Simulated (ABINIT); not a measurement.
An input for ABINIT 10.8.3 (BN (R3m)):

```
acell 3*1.0 Angstrom
rprim 
  1.251121783212 0.722335498301 3.372934403305
  -1.251121783212 0.722335498301 3.372934403305
  -0.000000000000 -1.444670996678 3.372934403289
ntypat 2
znucl 5 7
natom 2
typat 1 2
xred 
  0.999671200000 0.999671200000 0.999671200000
  0.332761800000 0.332761800000 0.332761800000
pp_dirpath "pseudos"
pseudos "B.upf, N.upf"
ecut 36
ngkpt 6 6 6
nshiftk 1
shiftk 0 0 0
kptopt 1
chksymbreak 0
istwfk *1
occopt 1
irdwfk 1
optdriver 4
nband 104
gwcalctyp 0
ecutsigx 36
symsigma 1
nkptgw 32
kptgw 
  0.0000000000 0.0000000000 0.0000000000
  0.1666666667 0.0000000000 0.0000000000
  0.3333333333 0.0000000000 0.0000000000
  0.5000000000 0.0000000000 0.0000000000
  0.1666666667 0.1666666667 0.0000000000
  0.3333333333 0.1666666667 0.0000000000
  0.5000000000 0.1666666667 0.0000000000
  -0.3333333333 0.1666666667 0.0000000000
  -0.1666666667 0.1666666667 0.0000000000
  0.3333333333 0.3333333333 0.0000000000
  0.5000000000 0.3333333333 0.0000000000
  -0.3333333333 0.3333333333 0.0000000000
  0.5000000000 0.5000000000 0.0000000000
  0.1666666667 0.1666666667 0.1666666667
  0.3333333333 0.1666666667 0.1666666667
  0.5000000000 0.1666666667 0.1666666667
  -0.3333333333 0.1666666667 0.1666666667
  -0.1666666667 0.1666666667 0.1666666667
  0.3333333333 0.3333333333 0.1666666667
  0.5000000000 0.3333333333 0.1666666667
  -0.3333333333 0.3333333333 0.1666666667
  -0.1666666667 0.3333333333 0.1666666667
  0.5000000000 0.5000000000 0.1666666667
  -0.3333333333 0.5000000000 0.1666666667
  -0.1666666667 0.5000000000 0.1666666667
  -0.3333333333 -0.3333333333 0.1666666667
  0.3333333333 0.3333333333 0.3333333333
  0.5000000000 0.3333333333 0.3333333333
  -0.3333333333 0.3333333333 0.3333333333
  0.5000000000 0.5000000000 0.3333333333
  -0.3333333333 0.5000000000 0.3333333333
  0.5000000000 0.5000000000 0.5000000000
bdgw 
  2 8
  2 8
  2 8
  2 8
  2 8
  2 8
  2 8
  2 8
  2 8
  2 8
  2 8
  2 8
  2 8
  2 8
  2 8
  2 8
  2 8
  2 8
  2 8
  2 8
  2 8
  2 8
  2 8
  2 8
  2 8
  2 8
  2 8
  2 8
  2 8
  2 8
  2 8
  2 8
ecuteps 9
irdscr 1
ppmodel 1
indata_prefix "in"
outdata_prefix "out"
tmpdata_prefix "tmp"
```

```sh
OMP_NUM_THREADS=1 mpirun -n 4 abinit run.abi > log
```

Question: How long will it take on 4 MPI ranks of Arm Neoverse V2, shared host, and how much memory?

It took 15 min; on shared hardware allow 7.7 min to 31 min. Peak host memory was 1.8 GiB.

[Paths, hosts, dates, memory and timing lines, banners, echoed tables and standing remarks are left out of the program output.]

[Logs are printed without paths, hosts, clocks, repeated set-up lines and the standing remarks that a program may print on its own settings, such as how far it seeks lower states.]

[Runs of the session that timed out or met a known fault of the program may be left out.]

[Hosts, paths, dates, database ids (printed as entryN), source tags and the programs' standing remarks are cut or masked in the printed files.]

[G0W0 gaps are taken among the corrected bands and points alone; a level outside them can change the order at an edge.]

[Where the unnamed code stands beside ABINIT at settings called matched, ABINIT's density can come from a denser mesh and the files from another edition; pairs whose starting gaps differed by over 0.03 eV were left out, so agreement reads better than it is.]
